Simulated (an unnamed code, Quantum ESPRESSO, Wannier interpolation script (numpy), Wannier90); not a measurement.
# TiAg: anisotropy of the anomalous Hall effect, part 2 of 2

The moments of TiAg are set along different axes. Does the Hall vector follow them, and does its size change?

unnamed code; PBEsol, plane waves, spinors with spin–orbit coupling; Wannier interpolation.

So far. Step 5 (The state with spin–orbit coupling, the unnamed code): The run ends ferromagnetic, in the typed pattern. Step 6 (Wannier functions): The run wrote the overlaps, projections and energies for the next step.

### Step 7. Berry-phase sums

Level of this step: Wannier interpolation of PBEsol plane-wave DFT on spinors with spin-orbit coupling, norm-conserving fully relativistic potentials; rigid bands, intrinsic parts; majority spin along the axis (Wannier interpolation script (numpy)).

The script again builds its own model from the overlaps and sums it.

berry.in

```
seed = w
model = projections
fermi_energy = 15.47679
temperature = 300
threads = 2
electrons = 15
moments = 0.672 -0.000 -0.000  0.073 -0.000 -0.000
meshes = 15 15 12  35 35 28  50 50 40
reduce_mesh = true
outer_window = 7.86 52.59
frozen_window = 7.86 18.48
subspace_iterations = 15
spread_steps = 150
start = atomic
broadening = 0.05
plane = -0.0 -0.5 -0.5  0 1 0  0 0 1
plane_points = 61
node_window = 0.2
node_mesh = 14
tight_binding_limit = true
bands_file = bands.tsv
path = 0 0 0  0 0.5 0  0.5 0.5 0  0 0 0  0 0 0.5  0 0.5 0.5
check_window = 1.5
```

Launch:

```bash
$ python berry.py berry.in
```

Log:

```text
Wannier interpolation of Berry-phase quantities

 bands 88, functions 36, k-points 100 (5 5 4), neighbours 6
 states in the outer window: 61 to 70; frozen: 19 to 24
 subspace: Omega_I = 28.5777 A^2 after 15 iterations; least singular value of the projections 5.51e-02; spread descent 45 steps; share on the trial orbitals 0.9896
 total spread 46.5140 A^2
   n      centre (A)                     spread (A^2)
   1    1.4510    1.4510    2.0385     1.8129
   2    1.4510    1.4510    2.0385     1.8129
   3    1.4510    1.4510    2.0385     2.1811
   4    1.4510    1.4510    2.0385     2.1811
   5    1.4510    1.4510    2.0385     2.2143
   6    1.4510    1.4510    2.0385     2.2143
[...]
sums are averaged over 8 operations of the point group (4 with time reversal)
 Fermi level of the model for 15 electrons at 300 K: 15.5362 eV (+59 meV from the typed one)

 bands on the path within 1.5 eV of the Fermi level: miss against the run's own, r.m.s. 13.8 meV, largest 108 meV (930 levels)
 model ready after 14 s

 anomalous Hall conductivity at the Fermi level (S/cm)
   mesh            T = 0: yz          zx          xy    |  T: yz          zx          xy       seconds   points summed
   15   15   12       -183.5         0.0         0.0  |      -169.2         0.0         0.0       3.6      2700
   35   35   28        -73.4         0.0         0.0  |        79.0         0.0         0.0       7.9      6400
   50   50   40        121.5         0.0         0.0  |       -71.3         0.0         0.0      26.5     21600
 mesh 15 15 12: spin Hall z:xy x:yz y:zx     -67.9     138.5     -73.8; orbital    2491.8    2712.5    2158.3; Nernst  -2.019   0.000   0.000
 mesh 35 35 28: spin Hall z:xy x:yz y:zx      62.0      42.4     178.9; orbital    2550.5    2761.2    2147.5; Nernst  -2.703   0.000   0.000
 mesh 50 50 40: spin Hall z:xy x:yz y:zx     103.9     111.9     162.4; orbital    2551.4    2697.6    2198.0; Nernst  -3.842   0.000   0.000
 without the off-diagonal position elements, mesh 35 35 28, at T:        78.3         0.0         0.0
 largest part removed by the averaging on the shifted mesh 15 15 12 (noise of model and mesh): ahc 22, shc 23, ohc 47

 at the Fermi level, T = 300 K: states below 14.996, density of states 2.073 /eV a cell
 anomalous Nernst conductivity yz zx xy (A/(m K)):    -3.842     0.000     0.000
 plasma energies xx yy zz (eV):    5.428    5.446    5.117
 spin moment of the model (muB):    0.950    0.000    0.000
 orbital moment about the atoms (muB):  -0.0051   0.0000   0.0000
 spin Hall conductivity ((hbar/e) S/cm); rows current, columns field
   x         0.0        0.0        0.0
             0.0        0.0      111.9
             0.0      -51.0        0.0
   y         0.0        0.0     -284.0
             0.0        0.0        0.0
           162.4        0.0        0.0
   z         0.0      103.9        0.0
          -102.0        0.0        0.0
             0.0        0.0        0.0
 orbital (atom-centred) Hall conductivity ((hbar/e) S/cm); rows current, columns field
   x         0.0        0.0        0.0
             0.0        0.0     2697.6
             0.0    -2160.2        0.0
   y         0.0        0.0    -2680.5
             0.0        0.0        0.0
          2198.0        0.0        0.0
   z         0.0     2551.4        0.0
         -2580.5        0.0        0.0
             0.0        0.0        0.0
[...]
curvature map on 61 x 61 points: largest |Omega| x y z (A^2)      113.2        0.0        0.0

 touching points of neighbouring bands within 0.2 eV: 33 found (15 s; the search isn't exhaustive)
    k (fractional)              lower band  E-EF (eV)  Chern number
   0.0000  -0.2045  -0.0592       15       0.074 line or unresolved
   0.0000  -0.2071   0.0608       15       0.066 line or unresolved
   0.0000   0.0041   0.0781       15       0.090 line or unresolved
   0.0000   0.2023  -0.0576       15       0.081 line or unresolved
  -0.2751  -0.2734   0.0000       13       0.155 line or unresolved
   0.0000  -0.1927  -0.0468       15       0.115 line or unresolved
   0.0000  -0.2509  -0.0450       15       0.023 line or unresolved
   0.3312   0.2399  -0.0203       13       0.065 line or unresolved
   0.0000   0.2017   0.0571       15       0.083 line or unresolved
   0.2751   0.2734   0.0000       13       0.155 line or unresolved
  -0.4151   0.1852  -0.0927       15       0.044       +1
  -0.4151   0.1852   0.0927       15       0.044       +1
   0.0000   0.0041  -0.0781       15       0.090 line or unresolved
   0.0000  -0.0041  -0.0781       15       0.090 line or unresolved
  -0.4151  -0.1852   0.0927       15       0.044       +1
   0.0000  -0.2613   0.0242       15       0.038 line or unresolved
  -0.3312   0.2399   0.0203       13       0.065 line or unresolved
   0.4151   0.1852   0.0927       15       0.044       -1
   0.2751  -0.2734   0.0000       13       0.155 line or unresolved
  -0.0092  -0.0101   0.0779       15       0.092 line or unresolved
   0.0036  -0.1814   0.0076       15       0.162 line or unresolved
   0.3312  -0.2399  -0.0203       13       0.065 line or unresolved
   0.4151  -0.1852  -0.0927       15       0.044       -1
  -0.2751   0.2734   0.0000       13       0.155 line or unresolved
  -0.3312  -0.2399   0.0203       13       0.065 line or unresolved
  -0.1637  -0.2159   0.0000       14       0.016       +1
  -0.1637   0.2159   0.0000       14       0.016       +1
   0.1637   0.2159   0.0000       14       0.016       -1
   0.2170   0.0000   0.0000       14      -0.096 line or unresolved
  -0.4151  -0.1852  -0.0927       15       0.044       +1
   0.3312   0.2399   0.0203       13       0.065 line or unresolved
   0.1637  -0.2159   0.0000       14       0.016       -1
   0.2527  -0.2528   0.0526       13      -0.016 line or unresolved

 done after 77 s
```

The job ended after 77 s (2 threads of Arm Neoverse V2, shared host; peak memory 0.43 GiB).

Counting electrons on the dense mesh moves the Fermi energy by +59 meV from the typed one; the mesh and smearing of the self-consistent run and the miss of the model all enter. All sums of the script use the moved value.

The model follows the run's bands within 1.5 eV of the Fermi energy to 14 meV r.m.s. and 108 meV at worst, inside the 50 and 400 meV that were set as limits.

On the meshes from coarse to fine the Hall conductivity along the spin axis at 300 K reads -169, 79 and -71 S/cm. The last step changes it by about 211 %, so the sum is not converged.

On the meshes from coarse to fine the spin Hall component x:yz at 300 K reads 138, 42 and 112 (hbar/e) S/cm. The last step changes it by about 62 %, so the sum is not converged.

T = 300 K, mesh [50, 50, 40]. Anomalous Hall conductivity, yz against shift of the Fermi energy, zero at the neutral filling:

```csv
shift of the Fermi energy (eV),"anomalous Hall conductivity, yz (S/cm)"
-1.50,-176
-1.40,-309
-1.30,-174
-1.20,284
-1.10,510
-1.00,352
-0.90,45.6
-0.80,28.8
-0.65,105
-0.55,77.1
-0.45,67.7
-0.35,43.3
-0.25,41.6
-0.15,-109
-0.05,-326
0.00,-71.3
0.05,144
0.15,102
0.25,38.7
0.35,-5.3
0.45,-40.4
0.55,215
0.65,93.4
0.80,98.9
0.90,142
1.00,75.8
1.10,-231
1.20,229
1.30,268
1.40,96.6
1.50,-51.8
```

T = 300 K, mesh [50, 50, 40]. Spin Hall conductivity, x:yz against shift of the Fermi energy, zero at the neutral filling:

shift of the Fermi energy (eV), spin Hall conductivity, x:yz ((hbar/e) S/cm) and a bar from the least value:
```
    -1.50        353 #########################
    -1.40        412 ############################
    -1.30        392 ###########################
    -1.20        438 ##############################
    -1.10        354 #########################
    -1.00        255 ####################
    -0.90        161 ##############
    -0.80         97 ###########
    -0.65         94 ##########
    -0.55        104 ###########
    -0.45         95 ##########
    -0.35         56 ########
    -0.25         31 #######
    -0.15         38 #######
    -0.05        129 ############
     0.00        112 ###########
     0.05         76 #########
     0.15         82 ##########
     0.25        131 ############
     0.35        108 ###########
     0.45         79 ##########
     0.55        124 ############
     0.65         26 #######
     0.80        -72 #
     0.90        -88 
     1.00        -60 ##
     1.10          8 #####
     1.20          6 #####
     1.30         -2 #####
     1.40        -61 ##
     1.50        -37 ###
```

### Step 8. Trends

```csv
run,Hall conductivity along the spin axis (S/cm),"miss along the path near the Fermi energy, r.m.s. (eV)",Hall vector (S/cm)
"spin along (0.00, 0.00, 1.00)",-4,0.0149,"(0, 0, -4)"
"spin along (1.00, 0.00, 0.00)",-71,0.0138,"(-71, 0, 0)"
```

### Step 9. Summary of results

| Item | Value |
| --- | --- |
| Hall conductivity along the spin axis, spin along (0.00, 0.00, 1.00) | -4 S/cm, in doubt |
| Hall conductivity along the spin axis, spin along (1.00, 0.00, 0.00) | -71 S/cm, in doubt |

**Reading.** The part along the spin axis is -4 and -71 S/cm for the axes in turn; the spread, 67, is no larger than the last mesh step of the sums (150), so no anisotropy is resolved. In doubt for spin along (0.00, 0.00, 1.00): the Hall value (the coarsest mesh lies far off, so two meshes alone agree) and the spin Hall value (its sign changes between the meshes; on the coarsest mesh the averaging over the point group removed a part that isn't small against it). In doubt for spin along (1.00, 0.00, 0.00): the Hall value (not converged in the mesh) and the spin Hall value (not converged in the mesh). The key l_leaves_out is set in some of the runs alone, so the orbital Hall values in their logs rest on different operators. The free energies of the axes agree within 0.05 meV a cell, too close to name an easy axis. Only the intrinsic part is computed; wherever there are carriers, scattering adds side-jump and skew parts of either sign. The typed magnetic state was kept; it was not shown to be the lowest, and a real sample may order otherwise.

[Logs and program files are shortened in this print: banners, set-up blocks, solver, clock and traceback lines can be left out without a mark of their own.]

[Logs are printed without paths, hosts, clocks, repeated set-up lines and the standing remarks that a program may print on its own settings, such as how far it seeks lower states.]

[Hosts, paths, dates, database ids (printed as entryN), source tags and the programs' standing remarks are cut or masked in the printed files.]

[Where a cell is said to come from a database of computed structures, the database is the Materials Project.]

[Lattice constants of own cells that a recipe calls measured were typed without a cited source.]

[This study's Quantum ESPRESSO runs used version 7.5.]
